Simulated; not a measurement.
# SrLaAlO4 (I4mm): S_O, q = +1

How does the lattice of SrLaAlO4 (I4mm) respond to S_O at charge +1, and which states lie at the filling edge? The model is a cell of 28 host atoms with 1 O taken out and 1 S put in.

Method: plane-wave PAW DFT, PBEsol; relaxation and single points of a defect supercell at fixed charge in a uniform background.

## (1) Set-up

The cell holds 28 atoms: 4 Sr, 4 La, 4 Al, 1 S and 15 O. Cell: a = 7.506 Å, b = 7.506 Å, c = 6.750 Å, α = 106.1°, β = 106.1°, γ = 90.0°. It derives from SrLaAlO4 (space group I4mm). Nearest the centre at fractional (0.419, 0.419, 0.678): S4 at 0.00 Å, Al24 at 2.06 Å, Sr1 at 2.44 Å, La23 at 2.66 Å, La16 at 2.66 Å, La9 at 2.66 Å, La2 at 2.66 Å, O6 at 2.71 Å. The cell carries charge +1.

The host's dielectric constants go in as inputs: (4.33, 4.33, 4.43) for the electrons alone, (22.40, 22.40, 18.57) with the ions, computed on the host (DFPT, PBEsol).

The cell's shortest repeat is 6.8 Å.

Spin is on, and the cell's moment is fixed at 1 μB.

## (2) Geometry, PBEsol

Random displacements of about 0.05 Å break the site symmetry at the start, so that the relaxation can reach a distorted minimum if there is one. Forces are taken at the zone centre alone. The cell holds 1 electron fewer than the neutral one, with a uniform background that keeps it neutral on the whole. The electron count is odd, so at least one spin is unpaired; this run locks the moment at 1 μB.

A first try with fixed occupations did not converge (100 cycles in all, 21 s). This run has a Fermi–Dirac width of 0.01 eV.

Input file qp1_M1.relax_smeared/input.yaml:

```yaml
crystal:
  lattice:
    - [0.0, -7.50578578, 0.0]
    - [7.50578578, 0.0, 0.0]
    - [-1.87644644, 1.87644644, 6.20683091]
  atoms:
    - { symbol: Sr, position: [0.32110267, 0.32110267, 0.28441067] }
    - { symbol: La, position: [0.17910726, 0.17910726, 0.71642904] }
    - { symbol: Al, position: [0.00252538, 0.00252538, 0.01010151] }
    - { symbol: S, position: [0.41941923, 0.41941923, 0.67767692] }
    - { symbol: O, position: [0.08194989, 0.08194989, 0.32779955] }
    - { symbol: O, position: [0.49794804, 0.24794804, 0.99179215] }
    - { symbol: O, position: [0.24794804, 0.49794804, 0.99179215] }
    - { symbol: Sr, position: [0.32110267, 0.82110267, 0.28441067] }
    - { symbol: La, position: [0.17910726, 0.67910726, 0.71642904] }
    - { symbol: Al, position: [0.00252538, 0.50252538, 0.01010151] }
    - { symbol: O, position: [0.41941923, 0.91941923, 0.67767692] }
    - { symbol: O, position: [0.08194989, 0.58194989, 0.32779955] }
    - { symbol: O, position: [0.49794804, 0.74794804, 0.99179215] }
    - { symbol: O, position: [0.24794804, 0.99794804, 0.99179215] }
    - { symbol: Sr, position: [0.82110267, 0.32110267, 0.28441067] }
    - { symbol: La, position: [0.67910726, 0.17910726, 0.71642904] }
    - { symbol: Al, position: [0.50252538, 0.00252538, 0.01010151] }
    - { symbol: O, position: [0.91941923, 0.41941923, 0.67767692] }
    - { symbol: O, position: [0.58194989, 0.08194989, 0.32779955] }
    - { symbol: O, position: [0.99794804, 0.24794804, 0.99179215] }
    - { symbol: O, position: [0.74794804, 0.49794804, 0.99179215] }
    - { symbol: Sr, position: [0.82110267, 0.82110267, 0.28441067] }
    - { symbol: La, position: [0.67910726, 0.67910726, 0.71642904] }
    - { symbol: Al, position: [0.50252538, 0.50252538, 0.01010151] }
    - { symbol: O, position: [0.91941923, 0.91941923, 0.67767692] }
    - { symbol: O, position: [0.58194989, 0.58194989, 0.32779955] }
    - { symbol: O, position: [0.99794804, 0.74794804, 0.99179215] }
    - { symbol: O, position: [0.74794804, 0.99794804, 0.99179215] }
  host:
    repeats: [2, 2, 1]
    atoms:
      - { symbol: Sr, position: [0.64220534, 0.64220534, 0.28441067] }
      - { symbol: La, position: [0.35821452, 0.35821452, 0.71642904] }
      - { symbol: Al, position: [0.00505076, 0.00505076, 0.01010151] }
      - { symbol: O, position: [0.83883846, 0.83883846, 0.67767692] }
      - { symbol: O, position: [0.16389978, 0.16389978, 0.32779955] }
      - { symbol: O, position: [0.99589607, 0.49589607, 0.99179215] }
      - { symbol: O, position: [0.49589607, 0.99589607, 0.99179215] }
total_charge: 1
basis:
  ecutwfc: 420
  xc_grid: 2
hamiltonian:
  xc: pbesol
  pseudopotentials: { kind: paw, paw: { folder: soft_1 }, xc_functional: pbe }
kpoints:
  mp_grid: { grid: [1, 1, 1] }
magnetization:
  spin_polarized: true
  initial_magnetization: 1
  spin_locking: { lock_magnetization: hard }
scf:
  occupations: { method: fermi_dirac, width: 0.01 }
  max_iter: 100
output:
  forces: true
  charged_corrections:
    epsilon: [4.33, 4.33, 4.43]
    static_epsilon: [22.4, 22.4, 18.57]
    defect_position: [0.419419, 0.419419, 0.677677]
relax:
  f_tol: 0.02
  max_steps: 80
  random_displacement: { amplitude: 0.05, seed: 1138 }
checkpoint:
  write: "../qp1_M1.relax_smeared.run"
  compress: false
  write_wavefunctions: true
  write_every: 100000
```

Command:

```sh
dft run input.yaml --threads 4 --pin off --max-ram 15073MiB --backend cpu --events-out ev --progress --plain --runs-dir out
```

Numbers of over 12 decimals in the logs are rounded to 6 here.

Output:

```text
[... repeated set-up lines and file paths are left out, and long positions are rounded to six places ...]
Warning: where an SCF of this run starts from atoms to list the orders of its open shells, La (sites 1, 8, 15, 22, from 0) starts with 0.12 μB on its 4f shell, in the place of the 0.04 μB that the deck gives it: an open f shell starts with all that it can [...]
Engine: dft, aarch64-unknown-linux-gnu
Pseudopotentials: kind: paw
Pseudopotential: Sr, paw, valence charge 10, recommended cutoff 420 eV (normal), soft_1/Sr.paw
Pseudopotential: La, paw, valence charge 11, recommended cutoff 420 eV (normal), soft_1/La.paw
Pseudopotential: Al, paw, valence charge 3, recommended cutoff 420 eV (normal), soft_1/Al.paw
Pseudopotential: S, paw, valence charge 6, recommended cutoff 420 eV (normal), soft_1/S.paw
Pseudopotential: O, paw, valence charge 6, recommended cutoff 420 eV (normal), soft_1/O.paw
Functional definition: PBEsol
  exchange = pbesol_x
  correlation = pbesol_c
Crystal: 28 atoms, lattice volume = 349.673 Å³
Basis set: ecut = 420 eV, 6833 PW (Γ), exchange–correlation on 108×108×96 points (8 copies of the dense FFT grid, shifted against one another)
Bands: 124, of which v1, the nominal top of the filled ones, is band 96 counted from 1 (95 counted from 0)
Symmetry: 1 space group operations
k-points: 1
Non-local potential: Sr, projectors of the file, l = 0: 3, l = 1: 2, l = 2: 2
Non-local potential: La, projectors of the file, l = 0: 3, l = 1: 2, l = 2: 2, l = 3: 3
Non-local potential: Al, projectors of the file, l = 0: 2, l = 1: 2, l = 2: 1
Non-local potential: S, projectors of the file, l = 0: 2, l = 1: 2, l = 2: 1
Non-local potential: O, projectors of the file, l = 0: 2, l = 1: 2, l = 2: 1
PAW form: soft (Blöchl's): semilocal exchange-correlation on the pseudo side does not see the compensation charge
PAW frozen core: Sr, regenerated for the run's functional, and the local potential with it (the file was generated under x = pbe(κ = 0.804, μ = 0.219515), c = pbe(β = 0.066725))
PAW frozen core: La, regenerated for the run's functional, and the local potential with it (the file was generated under x = pbe(κ = 0.804, μ = 0.219515), c = pbe(β = 0.066725))
PAW frozen core: Al, regenerated for the run's functional, and the local potential with it (the file was generated under x = pbe(κ = 0.804, μ = 0.219515), c = pbe(β = 0.066725))
PAW frozen core: S, regenerated for the run's functional, and the local potential with it (the file was generated under x = pbe(κ = 0.804, μ = 0.219515), c = pbe(β = 0.066725))
PAW frozen core: O, regenerated for the run's functional, and the local potential with it (the file was generated under x = pbe(κ = 0.804, μ = 0.219515), c = pbe(β = 0.066725))
PAW one-centre angular grid: Sr, 110 points (default); XC on 64 Gauss nodes
PAW one-centre angular grid: La, 590 points (default); XC on 64 Gauss nodes
PAW one-centre angular grid: Al, 110 points (default); XC on 64 Gauss nodes
PAW one-centre angular grid: S, 110 points (default); XC on 64 Gauss nodes
PAW one-centre angular grid: O, 110 points (default); XC on 64 Gauss nodes
Initial density: superposition of atomic densities (chi_scale 0.1, normalization cell, long waves kept (reshape's long-wave potential 0.19 eV rms))
Starting moments: Σ|m| = 1 μB on 28 of 28 sites
Initial wavefunctions: pseudopotential atomic-orbital guess
Functional: x = pbesol(κ = 0.804, μ = 0.123457), c = pbesol(β = 0.046)
SCF iter   1: F=—  HF=-50047.392738 eV  |F-HF|=—  |Δ(HF+E_count)|=         —  Δρ=5.67e-2 (↑5.06e-2 ↓5.67e-2)  dr2=7.78e1  dr2_m=8.14e-2  M=1.000 μB ∫|m|=1.018 μB  β_m=0.30  ethr=3.10e-3  ⟨swp⟩=8.0  Hψ=1244  notcnv=0
preconditioner: auto → Kerker (q_TF=auto, 2.467 Å⁻¹)  [metal: Δε(μ)=0.014 eV  Ē_g=10.618 eV  σ=0.010 eV  W_gap=0.34  n_scr=86 (ndim 8)  ℏωp=26.3 eV  f_vac=0.000  D(μ)=47.89/eV (n_scr^D=716)]
spin=Collinear: Kerker preconditioning applied to the charge; magnetization (m = ρ↑ − ρ↓) channel mixes plain (no charge-response kernel on spin).
SCF iter   2: F=—  HF=-50039.358335 eV  |F-HF|=—  |Δ(HF+E_count)|=    8.03e0  Δρ=2.36e-2 (↑2.10e-2 ↓2.36e-2)  dr2=1.89e1  dr2_m=1.35e-1  M=1.000 μB ∫|m|=1.095 μB  β_m=0.34  ethr=3.10e-3  ⟨swp⟩=5.5  Hψ=506  notcnv=0  defer=45
SCF iter   3: F=—  HF=-50053.942226 eV  |F-HF|=—  |Δ(HF+E_count)|=    1.46e1  Δρ=1.53e-2 (↑1.53e-2 ↓1.50e-2)  dr2=6.71e0  dr2_m=6.12e-2  M=1.000 μB ∫|m|=1.089 μB  β_m=0.61  ethr=3.10e-3  ⟨swp⟩=3.0  Hψ=376  notcnv=0  defer=46
SCF iter   4: F=—  HF=-50067.017906 eV  |F-HF|=—  |Δ(HF+E_count)|=    1.31e1  Δρ=8.45e-3 (↑5.72e-3 ↓8.45e-3)  dr2=4.94e-1  dr2_m=3.61e-2  M=1.000 μB ∫|m|=1.093 μB  β_m=0.63  ethr=3.10e-3  ⟨swp⟩=5.0  Hψ=456  notcnv=0  defer=46
SCF iter   5: F=—  HF=-50067.100867 eV  |F-HF|=—  |Δ(HF+E_count)|=   8.30e-2  Δρ=5.85e-3 (↑3.39e-3 ↓5.85e-3)  dr2=1.95e-1  dr2_m=3.39e-2  M=1.000 μB ∫|m|=1.097 μB  β_m=0.82  ethr=2.59e-4  ⟨swp⟩=4.0  Hψ=375  notcnv=0  defer=48
SCF iter   6: F=—  HF=-50067.130543 eV  |F-HF|=—  |Δ(HF+E_count)|=         —  Δρ=2.08e-3 (↑1.41e-3 ↓2.08e-3)  dr2=3.44e-2  dr2_m=3.75e-3  M=1.000 μB ∫|m|=1.096 μB  β_m=0.82  ethr=1.02e-4  ⟨swp⟩=5.5  Hψ=430  notcnv=0  defer=48
Mixer restart at iter 6: flushing history
SCF iter   7: F=—  HF=-50067.126158 eV  |F-HF|=—  |Δ(HF+E_count)|=   4.39e-3  Δρ=1.21e-3 (↑1.21e-3 ↓9.84e-4)  dr2=1.05e-2  dr2_m=4.38e-4  M=1.000 μB ∫|m|=1.095 μB  β_m=0.79  ethr=1.80e-5  ⟨swp⟩=4.0  Hψ=451  notcnv=0  defer=48
SCF iter   8: F=—  HF=-50067.131101 eV  |F-HF|=—  |Δ(HF+E_count)|=   4.94e-3  Δρ=5.88e-4 (↑4.27e-4 ↓5.88e-4)  dr2=1.86e-3  dr2_m=2.10e-4  M=1.000 μB ∫|m|=1.094 μB  β_m=0.77  ethr=5.51e-6  ⟨swp⟩=3.0  Hψ=432  notcnv=0  defer=48
SCF iter   9: F=—  HF=-50067.131925 eV  |F-HF|=—  |Δ(HF+E_count)|=   8.24e-4  Δρ=4.32e-4 (↑1.89e-4 ↓4.32e-4)  dr2=5.07e-4  dr2_m=2.06e-4  M=1.000 μB ∫|m|=1.094 μB  β_m=0.88  ethr=9.74e-7  ⟨swp⟩=2.0  Hψ=418  notcnv=0  defer=48
SCF iter  10: F=—  HF=-50067.131933 eV  |F-HF|=—  |Δ(HF+E_count)|=   7.53e-6  Δρ=2.05e-4 (↑1.75e-4 ↓2.05e-4)  dr2=3.65e-4  dr2_m=1.14e-5  M=1.000 μB ∫|m|=1.094 μB  β_m=0.76  ethr=2.66e-7  ⟨swp⟩=2.0  Hψ=430  notcnv=0  defer=48
SCF iter  11: F=—  HF=-50067.132044 eV  |F-HF|=—  |Δ(HF+E_count)|=   1.11e-4  Δρ=8.36e-5 (↑3.82e-5 ↓8.36e-5)  dr2=3.21e-5  dr2_m=4.65e-6  M=1.000 μB ∫|m|=1.094 μB  β_m=0.70  ethr=1.91e-7  ⟨swp⟩=2.5  Hψ=424  notcnv=0  defer=48
SCF iter  12: F=—  HF=-50067.132050 eV  |F-HF|=—  |Δ(HF+E_count)|=   6.02e-6  Δρ=4.83e-5 (↑1.81e-5 ↓4.83e-5)  dr2=7.67e-6  dr2_m=2.22e-6  M=1.000 μB ∫|m|=1.094 μB  β_m=0.85  ethr=1.68e-8  ⟨swp⟩=2.5  Hψ=416  notcnv=0  defer=48
[...]
relax step   6: F+E_penalty+E_count = -50069.28178306 eV  Δ(F+E_penalty+E_count) = -6.100e-3 eV  max|allowed force component| = 1.201e-1 eV/Å  Δτ_max = 0.0490 Å  (7 SCF iters, dr2 threshold 3.23e-6 eV, accepted)
relax step   7: F+E_penalty+E_count = -50069.28634393 eV  Δ(F+E_penalty+E_count) = -4.561e-3 eV  max|allowed force component| = 1.967e-2 eV/Å  Δτ_max = 0.0150 Å  (7 SCF iters, dr2 threshold 4.27e-6 eV, accepted)
iter 1 solved again at ethr=1.60e-11 eV; its pass at ethr=3.10e-3 eV (dr2=3.05e-8 eV) is discarded
SCF iter   1: F=—  HF=-50069.286344 eV  |F-HF|=—  |Δ(HF+E_count)|=         —  Δρ=2.02e-6 (↑1.64e-6 ↓2.02e-6)  dr2=3.05e-8  dr2_m=2.48e-9  M=1.000 μB ∫|m|=1.138 μB  β_m=0.65  ethr=1.60e-11  ⟨swp⟩=1.0  Hψ=692  notcnv=0  defer=46
iter 2 did not close the SCF: its close was put off for a magnetic moment that had not settled (scf_convergence_deferred on its scf_iter line)
SCF iter   2: F=-50069.286344 eV  HF=-50069.286344 eV  |F-HF|=7.86e-10  |Δ(HF+E_count)|=   1.14e-8  Δρ=1.17e-6 (↑8.60e-7 ↓1.17e-6)  dr2=1.16e-8  dr2_m=8.88e-10  M=1.000 μB ∫|m|=1.138 μB  β_m=0.62  ethr=1.60e-11  ⟨swp⟩=2.0  Hψ=834  notcnv=0
SCF iter   3: F=-50069.286344 eV  HF=-50069.286344 eV  |F-HF|=3.93e-10  |Δ(HF+E_count)|=   2.26e-9  Δρ=4.75e-7 (↑4.47e-7 ↓4.75e-7)  dr2=2.91e-9  dr2_m=6.75e-11  M=1.000 μB ∫|m|=1.138 μB  ethr=6.05e-12  ⟨swp⟩=1.0  Hψ=585  notcnv=0
SCF 8 converged in 3 iterations: F = -50069.286344 eV  dr2 = 2.91e-9
relax step   8: F+E_penalty+E_count = -50069.28634394 eV  Δ(F+E_penalty+E_count) = -9.648e-9 eV  max|allowed force component| = 1.966e-2 eV/Å  Δτ_max = 0.0000 Å  (3 SCF iters, accepted)
NSCF: frozen V_eff on 1 k-points
the band table was solved once a step of the walk had ended and its energy, with any forces and stress, was formed, with the checks that follow a solve (1274 applications of the Hamiltonian). They found nothing against the state; [...]
SCF converged after 3 iterations
Magnetization: 1.0000 μB (96.0000 up, 95.0000 down)
Absolute magnetization: 1.1379 μB (∫|ρ↑−ρ↓|, with the PAW one-centre terms)
Spin contamination: 0.0017 ħ² per cell (⟨S²⟩ above its minimum at these occupations)
Per-site moments (μB) at R_I (Å): [(0.020379, 1.003430), (-0.000844643, 0.984358), (-0.000284081, 0.768478), [... 25 left out ...]
Free energy (F): -50069.286344 eV
Harris-Foulkes:  -50069.286344 eV  (|F-HF|=3.93e-10)
Internal energy: -50069.286337 eV  (E = F + TS)
E sigma→0 (E₀):  -50069.286340 eV
Entropy (-TS):   -0.000007 eV (-0.000 meV/atom)
Fermi energy:    10.445477 (↑ 11.953402, ↓ 10.445477) eV
--- Per-component energies (eV) ---
  E_band       = 102.191414
  E_kinetic    = 4459.039023
  E_local      = -7640.322728  (includes V_loc(G=0)·N_el)
  E_nonlocal   = 2153.580853
  E_hartree    = 2536.008336
  E_xc         = -2587.873824
  E_vxc        = -2797.749453  (∫ρ·V_xc dr)
  E_paw        = -36650.567686  (= ΣΔE_a)
  E_vpaw       = -1144.384187  (= ΣTr[D̂ρ^β])
  E_aug_tail   = 0.011517  (compensation charges beyond the density's cutoff)
  E_ewald      = -12341.043188
  E_core_change = 1.881361  (= ΣΔE_core)
  E_smearing   = -0.000007  (= −TS)
  E_closure    = 0.000000  (closes the sum)
  E_deformation_potential = 21.829028  (in the stress; not in F)
  Σ components = -50069.286344   (vs F -50069.286344, Δ=0.00e0)
--- Forces (eV/Å), atoms counted from 1 ---
  atom   1  Sr     0.00801897    -0.00873525     0.01590464
  atom   2  La    -0.01102168     0.00772337     0.01327226
  atom   3  Al     0.00147269    -0.00683516    -0.00044514
  atom   4  S      0.01014950    -0.01000848    -0.01251034
  atom   5  O     -0.00424852     0.00606843     0.00557888
  atom   6  O      0.00530222     0.00142111    -0.01004806
  atom   7  O     -0.00333413    -0.00571017    -0.00710034
  atom   8  Sr     0.00572875    -0.01205583     0.00166363
  atom   9  La     0.01652753    -0.01653356     0.00410297
  atom  10  Al    -0.01285033     0.00475074     0.00324281
  atom  11  O     -0.00322690    -0.00746835    -0.00162998
  atom  12  O     -0.00360341     0.00636323     0.00519834
  atom  13  O      0.00755076     0.00480508     0.00124924
  atom  14  O      0.00895405     0.00278383     0.00399383
  atom  15  Sr     0.01485728    -0.00548210    -0.00119758
  atom  16  La     0.01665021    -0.01672624     0.00088340
  atom  17  Al    -0.00678369     0.01377924     0.00325598
  atom  18  O      0.00876960     0.00181071    -0.00177124
  atom  19  O     -0.00371833     0.00407149     0.00049510
  atom  20  O     -0.00189196    -0.00810460     0.00660269
  atom  21  O     -0.00627525    -0.00957494     0.00227839
  atom  22  Sr    -0.00779442     0.00106234    -0.01143595
  atom  23  La    -0.01010271     0.01115468    -0.01965557
  atom  24  Al    -0.01204075     0.01808230     0.00820351
  atom  25  O     -0.00766728     0.01141031     0.00040041
  atom  26  O     -0.01095639     0.01343895    -0.00232146
  atom  27  O      0.00016717    -0.00042776    -0.00576248
  atom  28  O      0.00134524    -0.00101777    -0.00246224
  max |Σ_I F_I| component: 4.56e-5 eV/Å
--- Charged-cell corrections in eV (Makov–Payne, q = +1.000 e, ε = [22.400, 22.400, 18.570]) ---
  F (periodic)     = -50069.286344  (uncorrected; the corrections below are reported, never added to it)
  E_corr1          = +0.138713  (monopole, q²α_M/2ε̄L, of the cell on which ε is isotropic)
  F Makov-Payne    = -50069.147631  (F + E_corr1; no measured alignment; for a localised charge, not one spread in a band: unchecked)
  no potential alignment in this run, which stands beside a crystal: run the host's input off dft write-host-input, and read the two finished runs by dft place-levels (neither reads a slab, a wire or a sheet, whose cell leaves a vacuum)
--- Band table (eV) ---
  k-point 0 ↑: bands = ["-21.4816", "-21.4644", "-21.3820", "-21.3248", [... 116 left out ...] "15.6733", "15.6865", "15.6915", "15.7134"]
  k-point 0 ↓: bands = ["-21.4802", "-21.4645", "-21.3609", "-21.3247", [... 116 left out ...] "15.6748", "15.6900", "15.6936", "15.7149"]
--- Relaxed structure (8 steps of the walk, 8 accepted, 0 SCFs on fresh bases) ---
  F+E_penalty+E_count = -50069.28634394 eV   max|allowed force component| = 1.966e-2 eV/Å
  atoms:
    - { symbol: Sr, position: [0.306807, 0.306217, 0.241506] }
    - { symbol: La, position: [0.171360, 0.170694, 0.713482] }
    - { symbol: Al, position: [0.003288, 0.002615, 0.020073] }
    - { symbol: S, position: [0.414667, 0.413939, 0.646261] }
    - { symbol: O, position: [0.079798, 0.079159, 0.329094] }
    - { symbol: O, position: [0.500502, 0.250470, 0.996420] }
    - { symbol: O, position: [0.251137, 0.499787, 0.996244] }
    - { symbol: Sr, position: [0.319568, 0.821383, 0.290277] }
    - { symbol: La, position: [0.171674, 0.688738, 0.717878] }
    - { symbol: Al, position: [0.000537, 0.502360, 0.007021] }
    - { symbol: O, position: [0.420780, 0.919966, 0.683278] }
    - { symbol: O, position: [0.076622, 0.583570, 0.326814] }
    - { symbol: O, position: [0.498348, 0.745396, 0.994821] }
    - { symbol: O, position: [0.246420, 0.994265, 0.991208] }
    - { symbol: Sr, position: [0.822090, 0.318851, 0.290354] }
    - { symbol: La, position: [0.689397, 0.170975, 0.717946] }
    - { symbol: Al, position: [0.503023, -0.000124, 0.007019] }
    - { symbol: O, position: [0.920538, 0.420166, 0.683288] }
    - { symbol: O, position: [0.584413, 0.075790, 0.326951] }
    - { symbol: O, position: [0.994908, 0.245677, 0.991064] }
    - { symbol: O, position: [0.746078, 0.497683, 0.994844] }
    - { symbol: Sr, position: [0.821214, 0.820637, 0.282609] }
    - { symbol: La, position: [0.691663, 0.690921, 0.718937] }
    - { symbol: Al, position: [0.511721, 0.510969, 0.042856] }
    - { symbol: O, position: [0.918909, 0.918041, 0.672598] }
    - { symbol: O, position: [0.589684, 0.588950, 0.338431] }
    - { symbol: O, position: [0.998862, 0.749045, 0.995165] }
    - { symbol: O, position: [0.749685, 0.998139, 0.995042] }
```

Elapsed: 28 s, on 4 threads of Arm Neoverse V1, shared host; peak memory 0.71 GiB.

The steps of the relaxation:

```csv
step,energy less that of the first step (eV),largest force component (eV/Å)
1,0.0000,6.5250
2,-1.5589,2.5703
3,-1.8789,1.2607
4,-2.1315,0.3246
5,-2.1436,0.2206
6,-2.1497,0.1201
7,-2.1543,0.0197
8,-2.1543,0.0197
```

The atoms that moved most (Å, from the sites as typed, ahead of the random displacement, the mean shift of all atoms taken out):

```csv
atom,dx,dy,dz,length
Sr1,-0.026,0.027,-0.269,0.271
Al24,0.007,-0.007,0.201,0.201
S4,0.023,-0.023,-0.198,0.200
La23,0.089,-0.089,0.013,0.127
La9,0.075,0.059,0.006,0.095
La16,-0.059,-0.074,0.007,0.095
O26,0.038,-0.038,0.063,0.083
La2,-0.053,0.053,-0.021,0.077
```

The relaxed structure:

```xyz
28
Lattice="0.0000 -7.5058 0.0000 7.5058 0.0000 0.0000 -1.8764 1.8764 6.2068" Properties=species:S:1:pos:R:3 pbc="T T T"
Sr    1.8452   -1.8497    1.4990
La   -0.0576    0.0526    4.4285
Al   -0.0180    0.0130    0.1246
S     1.8943   -1.8997    4.0112
O    -0.0234    0.0186    2.0426
O     0.0102   -1.8869    6.1846
O     1.8819   -0.0156    6.1835
Sr    5.6204   -1.8539    1.8017
La    3.8225    0.0585    4.4557
Al    3.7574    0.0091    0.0436
O     5.6229   -1.8762    4.2410
O     3.7669    0.0381    2.0285
O     3.7281   -1.8738    6.1747
O     5.6028    0.0104    6.1523
Sr    1.8484   -5.6256    1.8022
La   -0.0639   -3.8273    4.4562
Al   -0.0141   -3.7624    0.0436
O     1.8715   -5.6272    4.2411
O    -0.0446   -3.7730    2.0293
O    -0.0157   -5.6079    6.1514
O     1.8687   -3.7331    6.1748
Sr    5.6292   -5.6336    1.7541
La    3.8369   -3.8424    4.4623
Al    3.7548   -3.7604    0.2660
O     5.6285   -5.6350    4.1747
O     3.7855   -3.7910    2.1006
O     3.7548   -5.6299    6.1768
O     5.6247   -3.7598    6.1761
```

The largest force component ends at 0.0197 eV/Å, within the tolerance of 0.02 eV/Å. The energy fell by 2.15 eV, counted from the randomly displaced start.

Neighbours of S4 at the end:

```csv
atom,distance (Å)
Al24,2.462
Sr1,2.513
La16,2.783
La9,2.784
La23,2.784
La2,2.792
O21,2.836
O13,2.836
O7,2.876
O6,2.876
```

(Continued in part 2 of 2.)

[Logs are printed without paths, hosts, clocks, repeated set-up lines and the standing remarks that a program may print on its own settings, such as how far it seeks lower states.]

[Hosts, paths, dates, database ids (printed as entryN), source tags and the programs' standing remarks are cut or masked in the printed files.]

[A defect's name tells the site on which it was built; relaxed atoms can leave that site.]

[For some hosts the program warned that the k-mesh of the response run may be too coarse for force constants and the static dielectric constant; such warnings are not shown here.]
